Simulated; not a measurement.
# SrCd2P2 (P-3m1): Sr_Cd, q = +1, part 2 of 2

Wanted: the geometry of Sr_Cd at charge +1 in SrCd2P2 (P-3m1), and the states that it brings. We take a cell of 40 host atoms with 1 Cd taken out and 1 Sr put in.

Plane-wave PAW DFT, PBEsol and LDA; relaxation and single points of a defect supercell at fixed charge in a uniform background.

So far: Starting point; Relaxing the atoms, PBEsol.

## 3. Levels and charges at this geometry

Level of this step: plane-wave PAW DFT, PBEsol; single point of a charged defect supercell on the structure relaxed with PBEsol.

Defect states can disperse in a cell of this size, so the energy is taken again at a 2×2×2 shifted mesh, on the relaxed structure. This run also reports how far each state near the gap is spread, and the spin density at the nuclei.

The sampling is now a 2×2×2 shifted mesh.

The input, qp1_M1.point/input.yaml:

```yaml
crystal:
  checkpoint: "../qp1_M1.relax.run"
  host: checkpoint
total_charge: 1
basis:
  ecutwfc: 420
  xc_grid: 2
hamiltonian:
  xc: pbesol
kpoints:
  mp_grid: { grid: [2, 2, 2], shift: [0.5, 0.5, 0.5] }
magnetization:
  spin_polarized: true
  initial_magnetization: 1
  spin_locking: { lock_magnetization: hard }
scf:
  occupations: { method: fermi_dirac, width: 0.01 }
  max_iter: 60
output:
  forces: true
  eigenvalues: true
  charged_corrections:
    epsilon: [12.07, 12.07, 10.95]
    static_epsilon: [18.72, 18.72, 23.61]
    defect_position: [0.333333, 0.666667, 0.682564]
  eigenstates: { localisation: true }
  populations: true
  efg: {}
checkpoint:
  read: "../qp1_M1.relax.run"
  write: "../qp1_M1.point.run"
  compress: false
  write_wavefunctions: false
  write_every: 100000
```

On the command line:

```
> dft run input.yaml --threads 4 --pin off --max-ram 6594MiB --backend cpu --events-out ev --progress --plain --runs-dir out
```

Numbers of over 12 decimals in the logs are rounded to 6 here.

What it wrote:

```text
[...]
crystal.checkpoint: the structure is that of <dir>, a `relax` run, at its step 6: its result, under pbesol at a charge of 1 e; 40 atoms read, 0 with a starting moment; crystal.structure_sha256 for this input is
Sr, Cd: output.efg is read without spin–orbit coupling, which moves field gradients at and beside such atoms by some per cent and up to a factor of two; PAW files take it under magnetization.noncollinear and magnetization.spin_orbit
[...]
Crystal: 40 atoms, lattice volume = 924.281 Å³
Basis set: ecut = 420 eV, 18007 PW (Γ), exchange–correlation on 120×120×200 points (8 copies of the dense FFT grid, shifted against one another)
Bands: 282, of which v1, the nominal top of the filled ones, is band 235 counted from 1 (234 counted from 0)
Symmetry: 1 space group operations
[...]
k-points: 4 of 8 (time reversal used)
[...]
Stability of the state it starts from, as read at its close in the collinear treatment: not read negative (Ritz values of 1 − χ₀K, real part plus size of imaginary part, from 1.1 to 2.3, by its mixing steps under no symmetry); [...]
Starting moments: Σ|m| = 1 μB on 40 of 40 sites; this step starts from the density that it was given
[...]
iter 1 solved again at ethr=3.42e-5 eV; its pass at ethr=3.10e-3 eV (dr2=1.61e-1 eV) is discarded
SCF iter   1: F=—  HF=-166066.424930 eV  |F-HF|=—  |Δ(HF+E_count)|=         —  Δρ=1.96e-3 (↑1.80e-3 ↓1.96e-3)  dr2=1.62e-1  dr2_m=4.51e-3  M=1.000 μB ∫|m|=1.041 μB  β_m=0.30  ethr=3.42e-5  ⟨swp⟩=7.0  Hψ=15374  notcnv=0  defer=7
[...]
spin=Collinear: Kerker preconditioning applied to the charge; magnetization (m = ρ↑ − ρ↓) channel mixes plain (no charge-response kernel on spin).
SCF iter   2: F=—  HF=-166066.411148 eV  |F-HF|=—  |Δ(HF+E_count)|=   1.38e-2  Δρ=1.50e-3 (↑1.37e-3 ↓1.50e-3)  dr2=9.85e-2  dr2_m=2.82e-3  M=1.000 μB ∫|m|=1.040 μB  β_m=0.65  ethr=3.42e-5  ⟨swp⟩=1.0  Hψ=2342  notcnv=0  defer=5
[...]
SCF iter  10: F=-166066.390908 eV  HF=-166066.390908 eV  |F-HF|=7.04e-9  |Δ(HF+E_count)|=   8.29e-8  Δρ=6.10e-7 (↑5.29e-7 ↓6.10e-7)  dr2=2.30e-8  dr2_m=2.63e-10  M=1.000 μB ∫|m|=1.040 μB  ethr=2.13e-11  ⟨swp⟩=9.8  Hψ=8727  notcnv=0
SCF 1 converged in 10 iterations: F = -166066.390908 eV  dr2 = 2.30e-8
[...]
SCF converged after 10 iterations
[...]
Magnetization: 1.0000 μB (235.0000 up, 234.0000 down)
Absolute magnetization: 1.0409 μB (∫|ρ↑−ρ↓|, with the PAW one-centre terms)
[...]
Per-site moments (μB) at R_I (Å): [(0.00210138, 1.273040), (0.00505924, 1.065415), (0.00440571, 1.063831), [... 37 left out ...]
Free energy (F): -166066.390908 eV
[...]
Internal energy: -166066.386080 eV  (E = F + TS)
E sigma→0 (E₀):  -166066.388494 eV
Entropy (-TS):   -0.004827 eV (-0.121 meV/atom)
Fermi energy:    9.455641 (↑ 10.250207, ↓ 9.384454) eV
[...]
--- Forces (eV/Å), atoms counted from 1 ---
  atom   1  Sr    -0.00877673     0.00001900    -0.00226712
  atom   2  Cd     0.16558796    -0.10442238    -0.07099520
  [... 4 atoms left out ...]
  atom   7  Cd     0.10322376    -0.06659767    -0.07380719
  [... 2 atoms left out ...]
  atom  10  P     -0.07243007     0.00772097     0.05069844
  [... 5 atoms left out ...]
  atom  16  Sr    -0.01485520    -0.01338552     0.01028106
  atom  17  Cd     0.15599341    -0.09376755    -0.09429472
  atom  18  Sr     0.22554414    -0.14480171    -0.19581311
  atom  19  P     -0.15119381     0.10697351     0.23535573
  atom  20  P      0.08833851    -0.06978118    -0.18452591
  [... 15 atoms left out ...]
  atom  36  Sr    -0.01237803     0.01878647    -0.01383284
  atom  37  Cd     0.10361107    -0.06304502    -0.06261336
  [... 2 atoms left out ...]
  atom  40  P     -0.01831182     0.09016465     0.04144845
  max |Σ_I F_I| component: 4.23e-5 eV/Å
--- PAW observables at the nuclei: V_zz in 10²¹ V/m², potentials from the cell's mean, atoms counted from 1 ---
  [... 12 lines on atoms farther from the defect left out ...]
  atom   7  Cd V_zz =    +5.127268   η = 0.4812   by run symmetry: allowed
            electrostatic potential = -7706.052102 V   contact ρ = 1034396.626712 e/Å³   contact ρ_s (e/Å³): all electrons -0.154525, valence -0.145346
  [... 4 lines on atoms farther from the defect left out ...]
  atom  10  P  V_zz =    -6.931749   η = 0.0830   by run symmetry: allowed
[...]
atom  16  Sr V_zz =    +0.784349   η = 0.3966   by run symmetry: allowed
[...]
atom  17  Cd V_zz =    -7.575960   η = 0.7574   by run symmetry: allowed
[...]
atom  18  Sr V_zz =    -1.622144   η = 0.8624   by run symmetry: allowed
[...]
atom  19  P  V_zz =    -6.751570   η = 0.1656   by run symmetry: allowed
[...]
atom  20  P  V_zz =    -7.676956   η = 0.1010   by run symmetry: allowed
[...]
atom  36  Sr V_zz =    -0.370505   η = 0.2165   by run symmetry: allowed
[...]
atom  37  Cd V_zz =    +4.922186   η = 0.4882   by run symmetry: allowed
[...]
atom  40  P  V_zz =    -6.917113   η = 0.0767   by run symmetry: allowed
[...]
F Makov-Payne    = n/a  (the rows are of the electrons' constant alone; dft place-levels tells what screens the charge)
[...]
--- Band table (eV; the first three rows and the last of 8) ---
[...]
[... further k-points left out ...]
--- Löwdin populations: 40 sites ---
  site symbol       q [e]    m [muB]
     0     Sr      8.4623    -0.0003
     1     Cd     18.8188     0.0010
  [... 4 atoms left out ...]
     6     Cd     18.8473     0.0003
  [... 2 atoms left out ...]
     9      P      6.5369     0.0706
  [... 5 atoms left out ...]
    15     Sr      8.4636    -0.0008
    16     Cd     18.8549     0.0002
    17     Sr      8.4994     0.0003
    18      P      6.5163     0.0262
    19      P      6.5472     0.0818
  [... 15 atoms left out ...]
    35     Sr      8.4608    -0.0007
    36     Cd     18.8468     0.0003
  [... 2 atoms left out ...]
    39      P      6.5370     0.0691
  spilling = 0.013796 (of n_electrons = 469.000000)
```

Elapsed: 90 s, on 4 threads of Intel Xeon Platinum 8488C (Sapphire Rapids), shared host; peak memory 5.1 GiB.

Reading the cycles: dr2 is the Hartree energy of the density residual (eV), the measure of convergence; HF is the Harris–Foulkes estimate of the energy, which meets the free energy F at convergence.

Under PBEsol at a 2×2×2 shifted mesh the largest force component on this structure is 0.24 eV/Å, so it isn't at rest in these settings.

From eigenstates.tsv, first k-point; energies on the run's zero. The participation number counts the atoms that a state is spread over, of 40; bands count from 0.

```tsv
spin	band	energy (eV)	occupation	participation	largest share on	share
down	229	8.823	1.00	24.9	P25	0.08
down	230	8.848	1.00	22.1	P15	0.10
down	231	8.937	1.00	22.9	P40	0.09
down	232	8.999	1.00	24.1	P10	0.08
down	233	9.110	1.00	10.0	P20	0.20
down	234	9.372	0.78	25.0	P20	0.08
down	235	11.618	0.00	27.4	Sr18	0.07
down	236	11.710	0.00	29.5	Sr18	0.08
down	237	11.749	0.00	32.5	Sr1	0.05
down	238	11.789	0.00	34.6	Sr1	0.05
down	239	11.860	0.00	34.1	Sr11	0.06
up	229	8.786	1.00	25.6	P29	0.08
up	230	8.812	1.00	22.8	P15	0.09
up	231	8.895	1.00	23.2	P10	0.09
up	232	8.957	1.00	24.0	P10	0.08
up	233	9.065	1.00	10.1	P20	0.19
up	234	9.329	1.00	25.2	P20	0.08
up	235	11.604	0.00	27.3	Sr18	0.07
up	236	11.695	0.00	29.5	Sr18	0.08
up	237	11.735	0.00	32.5	Sr1	0.05
up	238	11.773	0.00	34.7	Sr1	0.04
up	239	11.845	0.00	34.1	Sr11	0.05
```

Valence electrons by atom (Löwdin), nearest atoms first, with the excess over far atoms of the same element, which can also hold differences between inequivalent host sites (the log counts sites from 0):

```tsv
atom	distance from the centre (Å)	electrons	excess
Sr18	0.13	8.499	0.036
P40	2.72	6.537	0.051
P10	2.73	6.537	0.051
P20	2.83	6.547	0.061
P19	2.86	6.516	0.030
Cd37	3.21	18.847	0.029
Cd7	3.21	18.847	0.029
Cd17	3.30	18.855	0.037
```

The largest moments in the atoms' spheres: P20 0.04, P14 0.04, P34 0.04, P4 0.04, P24 0.04, P10 0.04 μB.

Isotropic hyperfine couplings from the contact spin densities (Fermi contact term with core polarisation, no dipolar part), the largest:

```tsv
atom	isotope	distance from the centre (Å)	contact spin density (e/Å³)	A (MHz)
Cd12	111Cd	5.80	-0.286	40.3
Cd32	111Cd	5.77	-0.281	39.7
Cd2	111Cd	5.78	-0.280	39.5
Cd22	111Cd	7.22	-0.271	38.2
Cd13	111Cd	7.17	-0.265	37.4
Cd23	111Cd	8.35	-0.257	36.2
Cd33	111Cd	8.34	-0.255	36.0
Cd3	111Cd	8.34	-0.254	35.8
Cd8	111Cd	4.31	-0.246	34.7
Cd38	111Cd	4.30	-0.244	34.4
```

## 4. Single point on the relaxed structure, LDA

LDA on the same structure is run to see how far the result rests on the functional, though not on the errors that semilocal functionals share; the sampling changes too, to one point at (¼, ¼, ¼), so differences hold both changes.

The sampling is now one point at (¼, ¼, ¼).

The input, qp1_M1.lda/input.yaml:

```yaml
crystal:
  checkpoint: "../qp1_M1.relax.run"
  host: checkpoint
total_charge: 1
basis:
  ecutwfc: 420
  xc_grid: 2
hamiltonian:
  xc: lda
kpoints:
  mp_grid: { grid: [1, 1, 1], shift: [0.25, 0.25, 0.25] }
magnetization:
  spin_polarized: true
  initial_magnetization: 1
  spin_locking: { lock_magnetization: hard }
scf:
  occupations: { method: fermi_dirac, width: 0.01 }
  max_iter: 60
output:
  forces: true
  eigenvalues: true
  charged_corrections:
    epsilon: [12.07, 12.07, 10.95]
    static_epsilon: [18.72, 18.72, 23.61]
    defect_position: [0.333333, 0.666667, 0.682564]
checkpoint:
  write: "../qp1_M1.lda.run"
  compress: false
  write_wavefunctions: false
  write_every: 100000
```

What it wrote:

```text
[...]
Crystal: 40 atoms, lattice volume = 924.281 Å³
Basis set: ecut = 420 eV, 18007 PW (Γ), exchange–correlation on 120×120×200 points (8 copies of the dense FFT grid, shifted against one another)
Bands: 282, of which v1, the nominal top of the filled ones, is band 235 counted from 1 (234 counted from 0)
Symmetry: 1 space group operations
[...]
k-points: 1
[...]
Starting moments: Σ|m| = 1 μB on 40 of 40 sites
[...]
SCF iter   1: F=—  HF=-164444.653366 eV  |F-HF|=—  |Δ(HF+E_count)|=         —  Δρ=2.35e-2 (↑2.35e-2 ↓2.29e-2)  dr2=1.07e2  dr2_m=1.31e-2  M=1.000 μB ∫|m|=1.007 μB  β_m=0.30  ethr=3.10e-3  ⟨swp⟩=9.0  Hψ=2686  notcnv=0  defer=61
[...]
Entropy (-TS):   -0.000001 eV (-0.000 meV/atom)
Fermi energy:    9.157453 (↑ 10.250825, ↓ 9.057556) eV
[...]
--- Forces (eV/Å), atoms counted from 1 ---
  atom   1  Sr    -0.00036635     0.00126355     0.00005195
  atom   2  Cd    -0.01321903     0.00614080    -0.00138922
  [... 4 atoms left out ...]
  atom   7  Cd    -0.00637570    -0.00651165     0.01316446
  [... 2 atoms left out ...]
  atom  10  P     -0.00190976    -0.03351912     0.07072445
  [... 5 atoms left out ...]
  atom  16  Sr    -0.00710846    -0.00584047    -0.01622275
  atom  17  Cd    -0.01682226     0.01071697     0.01547805
  atom  18  Sr     0.00196997    -0.00216881     0.05043271
  atom  19  P      0.00714538    -0.00826980    -0.06273965
  atom  20  P     -0.03387529     0.01847099     0.06860965
  [... 15 atoms left out ...]
  atom  36  Sr     0.00596097    -0.00507497    -0.00841195
  atom  37  Cd     0.00416662     0.00872636     0.00589104
  [... 2 atoms left out ...]
  atom  40  P      0.03279243     0.01970006     0.07126297
  max |Σ_I F_I| component: 5.92e-5 eV/Å
[...]
--- Band table (eV) ---
[...]
[key lines of the parts left out:]
SCF converged after 12 iterations
Magnetization: 1.0000 μB (235.0000 up, 234.0000 down)
Free energy (F): -164421.008665 eV
```

It took 23 s on 4 threads; peak memory 2.7 GiB; 89 s of CPU time.

Under LDA at one point at (¼, ¼, ¼) the largest force component on this structure is 0.10 eV/Å. Filled and empty levels lie 0.07 eV apart, against 0.08 eV under PBEsol at the same k-points.

The largest moments in the atoms' spheres: P20 0.05, P34 0.04, P14 0.04, P35 0.04, P4 0.04, P10 0.04 μB.

From the caveats of place-levels on the PBEsol run of this state at a 2×2×2 shifted mesh, each cut to its opening words:

- charge +1 (1 μB): how wide its charge is, is not read beside other atoms or cores, and a band state would take no correction
- charge +1 (1 μB): a band-filling correction moves a carrier to the host's band edge, which changes its energy by -0.437 eV
- charge +1 (1 μB): the host's ions (past the first shell or, of a walk that freed a part, those that it held) aren't shown at rest: they stand up to 0.129 Å off their sites, 1.70 [...]
- charge +1 (1 μB): its displacements don't fall off away from the defect: farther atoms stand 0.045 Å off the host's places
- charge +1 (1 μB): its moments are held at its close (magnetization.spin_locking), by a field of 0.071 eV a Bohr magneton, and its energy and levels are of the state that this [...]

## 5. Outcome

| Quantity | Value |
| --- | --- |
| charge | +1 |
| total moment | 1.00 μB, locked in the input |
| energy gained in the first finished relaxation of this state as set up | 0.74 eV, from the randomly displaced start |
| largest displacement from the ideal sites (PBEsol) | 0.21 Å |
| neighbours of Sr18 (PBEsol) | P 2.76, P 2.79, P 2.80, P 2.80, Cd 3.18, Cd 3.21, Cd 3.21 Å |
| move of Sr18 off its site | 0.12 Å |
| states at the filling edge | filled in part |
| largest moment in an atom's sphere | 0.04 μB on P20; 3 others come within a tenth of that |
| largest moment in an atom's sphere | 0.05 μB on P20 |

In words: At charge +1 the cell relaxes by 0.74 eV from its start (a figure that depends in part on that start) in its first finished relaxation; after the last one (PBEsol) atoms stand up to 0.21 Å from the ideal sites. place-levels (PBEsol) holds charge +1 at 1 μB, and puts (+1/0) at 0.00 eV (with band filling) above the valence top, with a gap of 0.79 eV. The energy fell by 0.736 eV from the randomly displaced start; against the sites as typed, P20 ends farthest off, by 0.21 Å, once the mean shift is taken out. Under PBEsol at a 2×2×2 shifted mesh the largest force component on this structure is 0.24 eV/Å, so it isn't at rest in these settings. Under PBEsol at a 2×2×2 shifted mesh, some levels at the filling edge are filled in part, under a smearing of 0.01 eV. Under PBEsol at a 2×2×2 shifted mesh, the place-levels run that reads this state adds a band-filling term of -0.44 eV, which it does where it finds carriers beyond a band edge of the host. Under PBEsol the spin or a carrier reads as spread out; as far as it is, those hyperfine couplings shrink as the cell grows and aren't those of a centre alone. Under LDA at one point at (¼, ¼, ¼), the place-levels run that reads this state adds a band-filling term of -0.52 eV, which it does where it finds carriers beyond a band edge of the host. Limits: the images are only 8.6 Å apart; PBEsol makes the gap too small and tends to spread out bound carriers; spin–orbit coupling, which can matter with heavy atoms, is left out; force components of up to 0.24 eV/Å remain in a run at the final settings.

[Logs are printed without paths, hosts, clocks, repeated set-up lines and the standing remarks that a program may print on its own settings, such as how far it seeks lower states.]

[Hosts, paths, dates, database ids (printed as entryN), source tags and the programs' standing remarks are cut or masked in the printed files.]

[A defect's name tells the site on which it was built; relaxed atoms can leave that site.]

[For some hosts the program warned that the k-mesh of the response run may be too coarse for force constants and the static dielectric constant; such warnings are not shown here.]
